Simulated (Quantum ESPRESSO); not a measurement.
## Bands by layer and vacuum level of monolayer T-CdCl2, strain -4 %

Aim: the bands that angle-resolved photoemission would see on monolayer T-CdCl2, strain -4 %, and the vacuum level. Spin–orbit coupling is left out of the bands unless a step names it.

Calculated with Quantum ESPRESSO 7.5; DFT, PBEsol, plane waves, ultrasoft GBRV pseudopotentials, scalar-relativistic.

Report form: the programs' logs are mostly left out.

**1. The starting structure**

The cell holds 3 atoms: 2 Cl and 1 Cd. Cell: a = 3.696 Å, b = 3.696 Å, c = 17.910 Å, α = 90.0°, β = 90.0°, γ = 120.0°. It derives from CdCl2. How the cell was made: sheets cut from a layered crystal; 1 sheet; biaxial strain (%): -4. Regions: L1, 1 atom (1 Cl); L2, 1 atom (1 Cd); L3, 1 atom (1 Cl). Vacuum lies along c.

Structure file:

```cif
data_structure
_symmetry_space_group_name_H-M 'P 1'
_symmetry_Int_Tables_number 1
_cell_length_a 3.6960
_cell_length_b 3.6960
_cell_length_c 17.9100
_cell_angle_alpha 90.000
_cell_angle_beta 90.000
_cell_angle_gamma 120.000
_cell_volume 211.88
loop_
_atom_site_label
_atom_site_type_symbol
_atom_site_fract_x
_atom_site_fract_y
_atom_site_fract_z
_atom_site_occupancy
Cl1 Cl 0.33333 0.66667 0.58124 1
Cd2 Cd 0.66667 0.33333 0.50000 1
Cl3 Cl 0.00000 0.00000 0.41876 1
```

**2. Relaxing the atoms**

The cut or typed positions aren't at rest, and spectra shift with geometry, so the relaxation comes first. A dispersion term is on.

relax.in reads:

```
&control
  calculation = 'relax'
  prefix = 'pes'
  outdir = './tmp'
  pseudo_dir = './pp'
  tprnfor = .true.
  nstep = 45
  forc_conv_thr = 0.00117
/
&system
  ibrav = 0
  nat = 3
  ntyp = 2
  ecutwfc = 40.0
  ecutrho = 200.0
  occupations = 'smearing'
  nbnd = 21
  smearing = 'fd'
  degauss = 0.00147
  vdw_corr = 'dft-d3'
  dftd3_version = 4
/
&electrons
  conv_thr = 1.8e-08
  mixing_beta = 0.3
  electron_maxstep = 120
  mixing_mode = 'local-TF'
/
&ions
/
ATOMIC_SPECIES
Cl 35.4500 cl_pbesol_v1.4.uspp.F.UPF
Cd 112.4140 cd_pbesol_v1.uspp.F.UPF
CELL_PARAMETERS angstrom
 3.696000000 0.000000000 0.000000000
 -1.848000000 3.200829893 0.000000000
 0.000000000 0.000000000 17.910000000
ATOMIC_POSITIONS crystal
Cl 0.333333333 0.666666667 0.581239531
Cd 0.666666667 0.333333333 0.500000000
Cl 0.000000000 0.000000000 0.418760469
K_POINTS automatic
6 6 1 0 0 0
```

The run is started by

```bash
$ OMP_NUM_THREADS=1 mpirun -n 4 pw.x -nk 4 -in relax.in > relax.out
```

It took 96 s on 4 MPI ranks of Intel Xeon at 2.70GHz, shared host; 6.4 min of CPU time.

Step by step:

```
step  energy less that of the first step (eV)  largest force (eV/Å)
   1                                   0.0000                0.2867
   2                                  -0.0031                0.2453
   3                                  -0.0060                0.1995
   4                                  -0.0092                0.1318
   5                                  -0.0116                0.0322
   6                                  -0.0118                0.0006
```

The atoms that moved most (Å):

```
atom     dx     dy      dz  length
 Cl1  0.000  0.000   0.041   0.041
 Cl3  0.000  0.000  -0.041   0.041
```

Final coordinates:

```xyz
3
Lattice="3.6960 0.0000 0.0000 -1.8480 3.2008 0.0000 0.0000 0.0000 17.9100" Properties=species:S:1:pos:R:3
Cl    0.0000    2.1339   10.4515
Cd    1.8480    1.0669    8.9550
Cl    0.0000    0.0000    7.4585
```

This step gave:

```
free energy       : -2464.7565 eV
Fermi energy      : -2.202 eV
gap on the k-mesh : 3.999 eV
```

The relaxation ends 3.9 meV an atom lower, with a largest force of 5.6e-4 eV/Å.

**3. Self-consistent run**

The self-consistent run comes first.

scf.in reads:

```
&control
  calculation = 'scf'
  prefix = 'pes'
  outdir = './tmp'
  pseudo_dir = './pp'
  tprnfor = .true.
/
&system
  ibrav = 0
  nat = 3
  ntyp = 2
  ecutwfc = 40.0
  ecutrho = 200.0
  occupations = 'smearing'
  nbnd = 21
  smearing = 'fd'
  degauss = 0.00147
/
&electrons
  conv_thr = 1.8e-08
  mixing_beta = 0.3
  electron_maxstep = 120
  mixing_mode = 'local-TF'
/
ATOMIC_SPECIES
Cl 35.4500 cl_pbesol_v1.4.uspp.F.UPF
Cd 112.4140 cd_pbesol_v1.uspp.F.UPF
CELL_PARAMETERS angstrom
 3.696000110 0.000000000 0.000000000
 -1.848000060 3.200828500 0.000000000
 0.000000000 0.000000000 17.909999720
ATOMIC_POSITIONS crystal
Cl 0.333333330 0.666666670 0.583554290
Cd 0.666666670 0.333333330 0.500000000
Cl 0.000000000 0.000000000 0.416445710
K_POINTS automatic
12 12 1 0 0 0
```

The run is started by

```bash
$ OMP_NUM_THREADS=1 mpirun -n 4 pw.x -nk 4 -in scf.in > scf.out
```

The job ended after 37 s (4 MPI ranks; 2.4 min of CPU time).

This step gave:

| Quantity | Value |
| --- | --- |
| free energy | -2464.3476 eV |
| Fermi energy | -2.129 eV |

**4. Planar potential and vacuum level**

pp.x writes the bare plus Hartree potential and average.x takes its planar mean, whose flat part in the vacuum is the vacuum level.

pp.in reads:

```
&inputpp
  prefix = 'pes'
  outdir = './tmp'
  filplot = 'v.dat'
  plot_num = 11
/
```

average.in reads:

```
1
v.dat
1.0
400
3
3.779
```

The run is started by

```bash
$ OMP_NUM_THREADS=1 pp.x -in pp.in > pp.out
$ OMP_NUM_THREADS=1 average.x < average.in > average.out
```

The job ended after 4.2 s (1 MPI rank).

This step gave:

* ionisation potential, upper face: 7.770 eV
* upper vacuum level less the lowest empty level (Kohn–Sham affinity): 3.770 eV
* ionisation potential, lower face: 7.770 eV

From the valence-band maximum. Planar mean, electrostatic potential against z:

```
z (Å)  planar mean, electrostatic potential (eV)
    0                                       7.77
    1                                       7.77
    2                                       7.77
    3                                       7.77
    4                                       7.77
    5                                       7.76
    6                                       7.50
    7                                     -0.176
    8                                      -1.91
    9                                      -5.74
   10                                      -3.01
   11                                       1.79
   12                                       7.57
   13                                       7.76
   14                                       7.77
   15                                       7.77
   16                                       7.77
   17                                       7.77
```

**5. Bands by layer**

The bands are solved at chosen points on the fixed potential, and their plane-wave coefficients give each state's share by layer.

bands.in reads:

```
&control
  calculation = 'bands'
  prefix = 'pes'
  outdir = './tmp'
  pseudo_dir = './pp'
  verbosity = 'high'
/
&system
  ibrav = 0
  nat = 3
  ntyp = 2
  ecutwfc = 40.0
  ecutrho = 200.0
  occupations = 'smearing'
  nbnd = 21
  smearing = 'fd'
  degauss = 0.00147
/
&electrons
  conv_thr = 1.8e-08
  mixing_beta = 0.3
  electron_maxstep = 120
  mixing_mode = 'local-TF'
  diago_full_acc = .true.
/
ATOMIC_SPECIES
Cl 35.4500 cl_pbesol_v1.4.uspp.F.UPF
Cd 112.4140 cd_pbesol_v1.uspp.F.UPF
CELL_PARAMETERS angstrom
 3.696000110 0.000000000 0.000000000
 -1.848000060 3.200828500 0.000000000
 0.000000000 0.000000000 17.909999720
ATOMIC_POSITIONS crystal
Cl 0.333333330 0.666666670 0.583554290
Cd 0.666666670 0.333333330 0.500000000
Cl 0.000000000 0.000000000 0.416445710
K_POINTS crystal
48
 0.33333333 0.33333333 0.00000000 1
 0.31666667 0.31666667 0.00000000 1
 0.30000000 0.30000000 0.00000000 1
 0.28333333 0.28333333 0.00000000 1
 0.26666667 0.26666667 0.00000000 1
 0.25000000 0.25000000 0.00000000 1
 ! [... 40 more points ...]
 0.36666667 0.26666667 0.00000000 1
 0.35000000 0.30000000 0.00000000 1
```

The run is started by

```bash
$ OMP_NUM_THREADS=1 mpirun -n 4 pw.x -nk 4 -in bands.in > bands.out
```

Wall time 38 s (4 MPI ranks); 2.5 min of CPU time.

A(k,E), total over k along the path and E. Zero: valence-band maximum.

Values in eV⁻¹, 12 rows by 16 columns, each cell a mean:
```
0.73 0.77 0.80 0.88 0.90 0.34 0.10 0.14 0.72 0.93 0.93 0.93 0.91 0.93 0.88 0.74
0.03 0.03 0.03 0.04 0.10 0.70 0.94 0.90 0.30 0.05 0.05 0.07 0.10 0.07 0.04 0.03
0.02 0.02 0.02 0.02 0.03 0.04 0.06 0.05 0.03 0.02 0.02 0.02 0.03 0.02 0.02 0.02
0.02 0.02 0.02 0.02 0.03 0.04 0.04 0.04 0.03 0.03 0.03 0.03 0.03 0.02 0.02 0.02
0.04 0.04 0.04 0.05 0.06 0.08 0.09 0.09 0.07 0.06 0.05 0.05 0.05 0.05 0.04 0.04
0.23 0.33 0.38 0.37 0.80 1.46 1.90 1.72 1.07 0.95 0.93 0.99 1.04 0.69 0.32 0.23
1.82 1.75 1.97 2.53 2.89 3.24 2.84 3.04 3.24 2.43 1.55 1.19 1.11 1.43 1.75 1.82
1.07 1.44 1.83 2.04 1.38 0.38 0.32 0.33 0.78 1.60 1.80 1.87 1.91 1.93 1.75 1.11
2.05 1.65 1.03 0.31 0.28 0.40 0.47 0.44 0.33 0.29 0.91 1.01 0.82 0.95 1.30 2.01
0.99 0.98 0.97 0.91 0.81 0.68 0.59 0.62 0.75 0.87 0.96 1.06 1.29 1.17 1.02 0.99
0.10 0.10 0.07 0.06 0.05 0.06 0.06 0.06 0.06 0.05 0.08 0.09 0.10 0.10 0.09 0.10
0.42 0.41 0.25 0.16 0.18 0.25 0.26 0.26 0.23 0.15 0.32 0.60 0.86 0.73 0.47 0.39
```
Columns: k along the path (Å⁻¹) from 0 to 2.68; rows upwards: E (eV) from -5.86 to 5.33.

A(k,E), top over k along the path and E. Zero: valence-band maximum.

Ten even steps from '0' (0.00 eV⁻¹) to '9' (1.39 eV⁻¹), each cell a mean:
```
222222220000000001221100012222
000000001200000110000122210000
000000000012221000000000000000
000000000000000000000000000000
000000000000000000000000000000
000000000000000000000000000000
000000000000000000000000000000
000000000000000000000000000000
000000000000000000000000000000
000000000000000000000000000000
001111113468887444444444421100
766666776567876754444433466677
001123448985457987532110000000
013432463100000134356666664210
764455300000000001321111124567
444420000000000000023200012344
111111122222222222211234432111
222221100000000000112223222222
000000000000000000000000000000
000000000000000000000000000000
000000000000000000000000000000
000000000000000000000000000000
```
Columns: k along the path (Å⁻¹) from 0 to 2.68; rows upwards: E (eV) from -5.86 to 5.33.

A(k,E), middle over k along the path and E. Zero: valence-band maximum.

Ten even steps from '_' (0.00 eV⁻¹) to '@' (1.10 eV⁻¹), each cell a mean:
```
--==============..________________--====--::..__..::======--
________________----..______..----..____..----==--::________
____________________::--------..____________________________
____________________________________________________________
____________________________________________________________
____________________________________________________________
____________________________________________________________
____________________________________________________________
____________________________________________________________
____________________________________________________________
__________________..............____________......__________
::::::::::::::::..................::::::::........::::::::::
__________......------::::::::----::::..____________________
____........::--..______________......::::::::----::::..____
----::::----..______________________....__________....::----
::::::....____________________________..::..________..::::::
________....::----------------------::......::::::::....____
::::::::::::....____________________..::--------------::::::
____________________________________________________________
____________________________________________________________
____________________________________________________________
======--::::......::::::::::::::::....--==**%%@@@@##**==--==
```
Columns: k along the path (Å⁻¹) from 0 to 2.68; rows upwards: E (eV) from -5.86 to 5.33.

Peaks of A(k,E) at the labelled points: for each region the eleven nearest the zero at most, each over 6 % of that point's highest, and the highest may be left out; weight and spread sum the levels within three half widths or 0.3 eV, so near peaks share levels. Peaks of the spectral function, the first 40 of 47 rows:

```
point  weight on  E (eV)  A (1/eV)  weight near the peak  rms spread of levels (eV)
    K      total   -3.48     3.248                     1                          0
    K      total   -2.32     7.122                     3                      0.088
    K      total   -0.52     6.405                     2                          0
    K      total    5.32     3.175                     1                          0
    K        top   -3.48     0.862                 0.265                          0
    K        top   -2.32     2.205                 0.983                      0.091
    K        top   -2.16     1.674                 0.983                      0.091
    K        top   -0.52     2.099                 0.656                          0
    K        top    5.32     0.728                 0.229                          0
    K     middle   -3.48     0.735                 0.226                          0
    K     middle   -2.32     1.166                 0.387                      0.052
    K     middle   -0.52     0.703                 0.219                          0
    K     middle    5.32     1.116                 0.352                          0
    Γ      total    -3.1     3.194                     1                          0
    Γ      total   -1.08     3.573                     1                          0
    Γ      total   -0.64     6.646                     2                          0
    Γ      total       0      6.55                     2                          0
    Γ      total       4     3.204                     1                          0
    Γ        top    -3.1     0.803                 0.251                          0
    Γ        top   -1.08     1.061                 0.289                          0
    Γ        top   -0.64     2.396                 0.725                          0
    Γ        top       0     2.437                 0.746                          0
    Γ        top       4     0.668                 0.208                          0
    Γ     middle    -3.1     0.892                  0.28                          0
    Γ     middle   -1.08     0.467                 0.139                          0
    Γ     middle   -0.64     0.352                   0.1                          0
    Γ     middle       0      0.43                 0.131                          0
    Γ     middle       4     0.863                  0.27                          0
    M      total    -3.5     3.376                     1                          0
    M      total   -3.06     3.385                     1                          0
    M      total   -1.64     4.384                     2                      0.071
    M      total   -1.56     4.393                     2                      0.071
    M      total   -0.34     3.971                     2                      0.094
    M      total   -0.18     3.949                     2                      0.094
    M      total    4.74     3.169                     1                          0
    M        top    -3.5     0.905                 0.266                          0
    M        top   -3.06     1.084                 0.323                          0
    M        top   -1.64     1.415                 0.658                      0.071
    M        top   -1.54     1.473                 0.658                      0.071
    M        top   -0.34     1.245                 0.691                      0.093
```

States with weight above 0.08 nearest the zero at K of the zone, within the window kept, -6.2 to 5.3 eV (levels that the program groups as degenerate share a row):

```
E (eV)  weight, total  weight, top  weight, middle
 -6.13           2.00         0.09            1.69
 -6.08           1.00         0.05            0.52
 -3.47           1.00         0.27            0.23
 -2.32           2.00         0.60            0.35
 -2.13           1.00         0.38            0.03
 -0.52           2.00         0.66            0.22
  5.33           1.00         0.23            0.35
```

States with weight above 0.08 nearest the zero at Γ of the zone, within the window kept, -6.2 to 5.3 eV (levels that the program groups as degenerate share a row):

```
E (eV)  weight, total  weight, top  weight, middle
 -6.12           2.00         0.02            1.64
 -3.11           1.00         0.25            0.28
 -1.08           1.00         0.29            0.14
 -0.65           2.00         0.72            0.10
  0.00           2.00         0.75            0.13
  4.00           1.00         0.21            0.27
```

States with weight above 0.08 nearest the zero at M of the zone, within the window kept, -6.2 to 5.3 eV (levels that the program groups as degenerate share a row):

```
E (eV)  weight, total  weight, top  weight, middle
 -5.96           1.00         0.00            0.91
 -5.92           1.00         0.06            0.64
 -3.50           1.00         0.27            0.24
 -3.06           1.00         0.32            0.13
 -1.67           1.00         0.31            0.15
 -1.53           1.00         0.35            0.09
 -0.35           1.00         0.29            0.13
 -0.16           1.00         0.40            0.05
  4.73           1.00         0.23            0.33
```

**6. Summary of results**

```json
{
  "ionisation potential": "7.77 eV",
  "electron affinity (Kohn–Sham)": "3.77 eV"
}
```

What this shows: The valence top of monolayer T-CdCl2, strain -4 % lies 7.77 eV below the vacuum and the lowest empty level 3.77 eV. The gap on the path is direct at Γ. The strain counts from the parent's lattice, not from this functional's own. Spin–orbit coupling is left out, which matters for the heavy atoms here. The affinity uses the Kohn–Sham gap, which is too small, so the true affinity is lower and the true ionisation potential usually higher.

[Logs are printed without paths, hosts, clocks, repeated set-up lines and the standing remarks that a program may print on its own settings, such as how far it seeks lower states.]

[Hosts, paths, dates, database ids (printed as entryN), source tags and the programs' standing remarks are cut or masked in the printed files.]

[Maps of the electrostatic potential energy from the unnamed code leave out the sawtooth potential of an applied field or a dipole correction, so their vacuum need not be flat; work functions include it.]
